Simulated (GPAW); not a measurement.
**AlN: what the settings do to the optical spectrum**

Settings are changed, step by step, from a base run on AlN. The cell comes from an older database entry, whose edges can differ from later determinations, mostly by under a per cent.

Main program and level: GPAW 26.7.0; DFT, PBE, plane-wave PAW (GPAW data sets), scalar-relativistic, RPA, optical limit.

The database entry behind the starting cell differs from later determinations by our own check (inner coordinate u about 0.002 short), so it need not match the best structure at ambient conditions.

## 1. Starting point

The structure is hexagonal, space group P6_3mc (No. 186). Conventional cell: a = 3.113 Å, b = 3.113 Å, c = 4.981 Å, α = 90.00°, β = 90.00°, γ = 120.00°. Nearest to Al lie 4 N at 1.89 Å. N has 4 Al at 1.89 Å nearest. Farther neighbours and most contacts between anions are not listed.

## 2. Ground state

The self-consistent density comes first; it also tells whether there is a gap, which decides the occupations and the need for a Drude term.

This step: DFT, PBE, plane-wave PAW (GPAW data sets), scalar-relativistic, ground state (GPAW 26.7.0).

Input file gs.py:

```python
from ase import Atoms
from ase.dft.bandgap import bandgap
from gpaw import GPAW, PW, FermiDirac

atoms = Atoms(['Al', 'Al', 'N', 'N'],
              cell=[[3.113000000011, 0.000000000000, 0.000000000000],
                    [-1.556500000006, 2.695937081990, 0.000000000000],
                    [0.000000000000, 0.000000000000, 4.981000000000]],
              scaled_positions=[[0.666666666667, 0.333333333333, 0.500000000000],
                                [0.333333333333, 0.666666666667, 0.000000000000],
                                [0.666666666667, 0.333333333333, 0.880000000000],
                                [0.333333333333, 0.666666666667, 0.380000000000]],
              pbc=[True, True, True])
atoms.calc = GPAW(mode=PW(500), xc='PBE', kpts={'size': (8, 8, 5), 'gamma': True},
                  occupations=FermiDirac(0.05), maxiter=150, txt='gs.txt')
print('energy (eV)', atoms.get_potential_energy())
print('Fermi level (eV)', atoms.calc.get_fermi_level())
print('valence electrons', atoms.calc.get_number_of_electrons())
print('gap (eV)', bandgap(atoms.calc, output=None)[0])
print('direct gap (eV)', bandgap(atoms.calc, direct=True, output=None)[0])
atoms.calc.write('gs.gpw')
```

The run is started by

```sh
OMP_NUM_THREADS=1 python gs.py
```

Numbers of over 12 decimals in the logs are rounded to 6 here.

What it wrote:

```text
__  _  _
 | _ |_)|_||  |
 |__||  | ||/\| - 26.7.0

Versions:
  Python: 3.12.14
  ASE:    3.29.0
  Numpy:  2.5.5
  Scipy:  1.18.1
  Libxc:  7.0.0

Input parameters:
  mode=PW(ecut=500.0),
  kpts=MonkhorstPack(size=(8, 8, 5), gamma=True),
  maxiter=150,
  occupations=Occupations(name='fermi-dirac', width=0.05, fixmagmom=False),
  xc=XC(name='PBE')

Diagonalizing LCAO Hamiltonian
Converting LCAO to pw mode

           N

[...]
|          1 |        -6.970 |     2.000 |
|          2 |         0.162 |     2.000 |
[...]
|         12 |        17.302 |     0.000 |
|         13 |        19.295 |     0.000 |

Gap: 4.135 eV
Transition (v -> c):
  (s=0, k=0, n=7, [0.00, 0.00, 0.00]) -> (s=0, k=0, n=8, [0.00, 0.00, 0.00])
No difference between direct/indirect transitions

--- standard output ---
energy (eV) -28.521904
Fermi level (eV) 7.090323
valence electrons 16.0
gap (eV) 4.135038
direct gap (eV) 4.135038
[key lines of the parts left out:]
Converged in 8 steps
Free energy:     -28.521904
dipole moment: (0.000002, -0.000002, -6.805620)  # |e|*Ang
```

The job ended after 9.9 s (1 thread of Arm Neoverse V2, shared host; peak memory 0.15 GiB).

Read-outs, printed or worked out from the files:

```
energy                 : -28.52 eV
Fermi energy           : 7.090 eV
gap on the k-mesh      : 4.135 eV
direct gap on the mesh : 4.135 eV
electrons              : 16
```

There is a gap, 4.14 eV on this mesh (points off the mesh can give less), so no carriers' term is needed.

## 3. Bands for the response

At the fixed density, many empty bands are solved on the mesh of the response, since the spectrum sums over them.

This step: DFT, PBE, plane-wave PAW (GPAW data sets), scalar-relativistic, bands at fixed density (GPAW 26.7.0).

Input file nscf.py:

```python
from ase.dft.bandgap import bandgap
from gpaw import GPAW, FermiDirac

calc = GPAW('gs.gpw').fixed_density(kpts={'size': (12, 12, 7), 'gamma': True}, nbands=36, convergence={'bands': 30},
                                    occupations=FermiDirac(0.001), txt='nscf.txt')
print('gap (eV)', bandgap(calc, output=None)[0])
print('direct gap (eV)', bandgap(calc, direct=True, output=None)[0])
print('top band over the Fermi level (eV)', min(calc.get_eigenvalues(kpt=k)[29] for k in range(len(calc.get_ibz_k_points()))) - calc.get_fermi_level())
calc.write('full.gpw', mode='all')
```

The run is started by

```sh
OMP_NUM_THREADS=1 python nscf.py
```

What it wrote:

```text
Diagonalizing LCAO Hamiltonian
Converting LCAO to pw mode
convergence criteria:
- Maximum integral of absolute [eigenst]ate change: 4e-08 eV^2 / valence electron
maximum number of iterations: 150

SCF iterations
|iter     |      energy | eigst |  dens |
|iter:   1||             | +3.06 |       |
|iter:   2||             | +1.47 |       |
|iter:   3||             | +0.12 |       |
[...]
|iter:   9||             | -6.30 |       |
|iter:  10||             | -7.00 |       |
|iter:  11||             | -7.51c|       |
SCF steps: 11
  __  _  _
 | _ |_)|_||  |
 |__||  | ||/\| - 26.7.0

Versions:
  Python: 3.12.14
  ASE:    3.29.0
  Numpy:  2.5.5
  Scipy:  1.18.1
  Libxc:  7.0.0

Input parameters:
  mode=PW(ecut=500.0),
  convergence={'bands': 30},
  gpts=array([18, 18, 27]),
  kpts=MonkhorstPack(size=(12, 12, 7), gamma=True),
  maxiter=150,
  nbands=36,
  occupations=Occupations(name='fermi-dirac', width=0.001, fixmagmom=False),
  parallel={},
  xc=XC(name='PBE')

--- standard output ---
gap (eV) 4.135038
direct gap (eV) 4.135038
top band over the Fermi level (eV) 27.614881
```

Wall time 78 s (1 thread); peak memory 0.24 GiB.

## 4. Dielectric function, RPA

Transitions between filled and empty bands, summed over the zone, give the optical response, so mesh, band count and broadening shape it.

The induced potential is part of this response.

This step: DFT, PBE, plane-wave PAW (GPAW data sets), scalar-relativistic, RPA, optical limit (GPAW 26.7.0).

Input file df.py:

```python
from gpaw.response.df import DielectricFunction

df = DielectricFunction('full.gpw', frequencies={'type': 'nonlinear', 'domega0': 0.03, 'omega2': 8},
                        ecut=60,
                        eta=0.2,
                        nbands=30,
                        txt='df.txt')
for direction in ['x', 'z']:
    df.get_dielectric_function(xc='RPA', direction=direction, filename=f'df_{direction}.csv')
```

The run is started by

```sh
OMP_NUM_THREADS=1 python df.py
```

What it wrote:

```text
Using integrator: PointIntegrator
NonLinearFrequencyDescriptor(from 0.000 to 47.611 eV, 459 points)
Nonperiodic BCs:  [False False False]
Using integrator: PointIntegrator
NonLinearFrequencyDescriptor(from 0.000 to 47.611 eV, 459 points)
Nonperiodic BCs:  [False False False]

Calculating chi0 body with:
    Ground state adapter containing:
    Number of spins: 1
    Number of kpoints: 1008
    Number of irreducible kpoints: 112
    Number of completely occupied states: 8
    Number of partially occupied states: 8

    Linear response parametrization:
    q_c: [0.0, 0.0, 0.0]
[...]
Calculating chi0 optical extensions with:
    Ground state adapter containing:
    Number of spins: 1
    Number of kpoints: 1008
    Number of irreducible kpoints: 112
    Number of completely occupied states: 8
    Number of partially occupied states: 8

    Linear response parametrization:
    Number of frequency points: 459
    Planewave cutoff: 60.0
    Number of bands: 30
    Number of planewaves: 37
    Broadening (eta): 0.2
Integrating chi0 head and wings.

Symmetries of q_c:
    Direct symmetries (Uq -> q): 6
    Indirect symmetries (TUq -> q): 6
In total 12 allowed symmetries.

112 groups of equivalent kpoints. 88.888889% reduction.

Integral kind: spectral function wings
```

Wall time 9.8 s (1 thread); peak memory 0.23 GiB.

Read-outs, printed or worked out from the files:

| Property | Result |
| --- | --- |
| electronic dielectric constant ε∞, mean over x, y and z (by symmetry where fewer were run) | 4.350 |
| main peak of Im epsilon, first axis | 7.933 eV |

Values under the direct gap are tails of Lorentzian lines. Im ε against photon energy; read off at these points:

| photon energy (eV) | E ∥ x | E ∥ z |
| --- | --- | --- |
| 0.00 | 0 | 0 |
| 0.50 | 0.00929 | 0.0108 |
| 1.00 | 0.0191 | 0.0222 |
| 1.50 | 0.0302 | 0.0352 |
| 2.00 | 0.0435 | 0.0511 |
| 2.50 | 0.0606 | 0.0720 |
| 3.00 | 0.0847 | 0.103 |
| 3.50 | 0.124 | 0.157 |
| 4.00 | 0.221 | 0.336 |
| 4.50 | 0.514 | 0.813 |
| 5.00 | 1.08 | 1.17 |
| 5.50 | 1.33 | 1.78 |
| 6.00 | 2.56 | 3.54 |
| 6.50 | 4.40 | 7.11 |
| 6.76 | 5.05 | 8.01 |
| 7.00 | 5.82 | 7.64 |
| 7.50 | 6.67 | 7.02 |
| 7.91 | 7.66 | 5.76 |
| 8.00 | 7.55 | 5.27 |
| 8.50 | 6.00 | 3.56 |
| 9.00 | 4.74 | 3.58 |
| 9.50 | 3.91 | 4.84 |
| 9.68 | 3.64 | 5.17 |
| 10.00 | 3.66 | 4.70 |
| 10.50 | 3.67 | 3.86 |
| 11.00 | 3.83 | 3.29 |
| 11.50 | 3.52 | 3.40 |
| 12.00 | 3.96 | 4.61 |
| 12.50 | 4.19 | 4.08 |
| 13.00 | 4.11 | 4.15 |
| 13.50 | 3.55 | 3.10 |
| 14.00 | 3.36 | 2.88 |
| 14.50 | 2.76 | 2.36 |
| 15.00 | 2.47 | 2.33 |
| 15.50 | 1.85 | 1.87 |
| 16.00 | 1.59 | 1.67 |
| 16.50 | 1.35 | 1.29 |
| 17.00 | 1.22 | 1.16 |
| 17.50 | 0.956 | 0.953 |
| 18.00 | 0.704 | 0.651 |
| 18.50 | 0.598 | 0.524 |
| 19.00 | 0.531 | 0.586 |
| 19.50 | 0.504 | 0.504 |
| 20.00 | 0.430 | 0.480 |
| 20.50 | 0.378 | 0.419 |
| 21.00 | 0.361 | 0.457 |
| 21.50 | 0.330 | 0.423 |

The Im ε (E ∥ x) has its highest peak at 7.91 eV. 

## 5. ALDA kernel

The adiabatic LDA kernel adds short-range exchange and correlation to the response; in crystals it binds no excitons.

This step: DFT, PBE, plane-wave PAW (GPAW data sets), scalar-relativistic, linear-response TDDFT with the ALDA kernel, optical limit (GPAW 26.7.0).

df.py: that of step 4 with these lines changed.

```diff
@@ -8,2 +8,2 @@
 for direction in ['x', 'z']:
-    df.get_dielectric_function(xc='RPA', direction=direction, filename=f'df_{direction}.csv')
+    df.get_dielectric_function(xc='ALDA', direction=direction, filename=f'df_{direction}.csv')
```

The run is started by

```sh
OMP_NUM_THREADS=1 python df.py
```

What it wrote:

```text
Using integrator: PointIntegrator
NonLinearFrequencyDescriptor(from 0.000 to 47.611 eV, 459 points)
Nonperiodic BCs:  [False False False]
Using integrator: PointIntegrator
NonLinearFrequencyDescriptor(from 0.000 to 47.611 eV, 459 points)
Nonperiodic BCs:  [False False False]

Calculating chi0 body with:
    Ground state adapter containing:
    Number of spins: 1
    Number of kpoints: 1008
    Number of irreducible kpoints: 112
    Number of completely occupied states: 8
    Number of partially occupied states: 8

    Linear response parametrization:
    q_c: [0.0, 0.0, 0.0]
[...]
Calculating chi0 optical extensions with:
    Ground state adapter containing:
    Number of spins: 1
    Number of kpoints: 1008
    Number of irreducible kpoints: 112
    Number of completely occupied states: 8
    Number of partially occupied states: 8

    Linear response parametrization:
    Number of frequency points: 459
    Planewave cutoff: 60.0
    Number of bands: 30
    Number of planewaves: 37
    Broadening (eta): 0.2
Integrating chi0 head and wings.

Symmetries of q_c:
    Direct symmetries (Uq -> q): 6
    Indirect symmetries (TUq -> q): 6
In total 12 allowed symmetries.

112 groups of equivalent kpoints. 88.888889% reduction.

Integral kind: spectral function wings
```

The job ended after 12 s (1 thread; peak memory 0.41 GiB).

Read-outs, printed or worked out from the files:

- electronic dielectric constant ε∞, mean over x, y and z (by symmetry where fewer were run): 4.457
- main peak of Im epsilon, first axis: 7.917 eV

The runs together, line E ∥ x. Table of Im ε, E ∥ x by photon energy; read off at these points:

| photon energy (eV) | base run | ALDA kernel |
| --- | --- | --- |
| 0.00 | 0 | 0 |
| 0.50 | 0.00929 | 0.00965 |
| 1.00 | 0.0191 | 0.0199 |
| 1.50 | 0.0302 | 0.0314 |
| 2.00 | 0.0435 | 0.0452 |
| 2.50 | 0.0606 | 0.0630 |
| 3.00 | 0.0847 | 0.0880 |
| 3.50 | 0.124 | 0.129 |
| 4.00 | 0.221 | 0.228 |
| 4.50 | 0.514 | 0.526 |
| 5.00 | 1.08 | 1.10 |
| 5.50 | 1.33 | 1.37 |
| 6.00 | 2.56 | 2.66 |
| 6.50 | 4.40 | 4.68 |
| 7.00 | 5.82 | 6.29 |
| 7.50 | 6.67 | 7.03 |
| 7.91 | 7.66 | 7.87 |
| 8.00 | 7.55 | 7.71 |
| 8.50 | 6.00 | 6.11 |
| 9.00 | 4.74 | 4.69 |
| 9.50 | 3.91 | 3.93 |
| 10.00 | 3.66 | 3.81 |
| 10.50 | 3.67 | 3.96 |
| 11.00 | 3.83 | 4.20 |
| 11.50 | 3.52 | 3.85 |
| 12.00 | 3.96 | 4.29 |
| 12.50 | 4.19 | 4.46 |
| 13.00 | 4.11 | 4.29 |
| 13.50 | 3.55 | 3.64 |
| 14.00 | 3.36 | 3.33 |
| 14.50 | 2.76 | 2.68 |
| 15.00 | 2.47 | 2.32 |
| 15.50 | 1.85 | 1.75 |
| 16.00 | 1.59 | 1.48 |
| 16.50 | 1.35 | 1.28 |
| 17.00 | 1.22 | 1.14 |
| 17.50 | 0.956 | 0.879 |
| 18.00 | 0.704 | 0.654 |
| 18.50 | 0.598 | 0.564 |
| 19.00 | 0.531 | 0.505 |
| 19.50 | 0.504 | 0.483 |
| 20.00 | 0.430 | 0.408 |
| 20.50 | 0.378 | 0.361 |
| 21.00 | 0.361 | 0.346 |
| 21.50 | 0.330 | 0.318 |

ε∞ goes from 4.35 to 4.46 and the main peak goes from 7.93 to 7.92 eV, at about the same cost with the bands' step included (this step alone took 12 s, against 9.8 s).

## 6. What came out

| Quantity | Value |
| --- | --- |
| electronic dielectric constant ε∞, mean over x, y and z (by symmetry where fewer were run) (RPA) | 4.35 |
| main peak of Im epsilon, first axis | 7.93 eV |

**Reading.** ε∞ moves in “ALDA kernel” (+2 %). On the mesh the gap is 4.14 eV and the least direct gap 4.14 eV. In the base spectrum excitons and phonon-assisted transitions are missing; PBE gaps are as a rule too small, which pulls the onset down and ε∞ up. The sum runs over mesh points, so small or evenly spaced maxima can still be ripples of the mesh. Besides steps told in other documents, this task had 1 run with a known fault of program or setting; those not told in a step above aren't shown.

[Machine, clock and banner lines and Python warnings are left out of the logs.]

[Logs are printed without paths, hosts, clocks, repeated set-up lines and the standing remarks that a program may print on its own settings, such as how far it seeks lower states.]

[Hosts, paths, dates, database ids (printed as entryN), source tags and the programs' standing remarks are cut or masked in the printed files.]
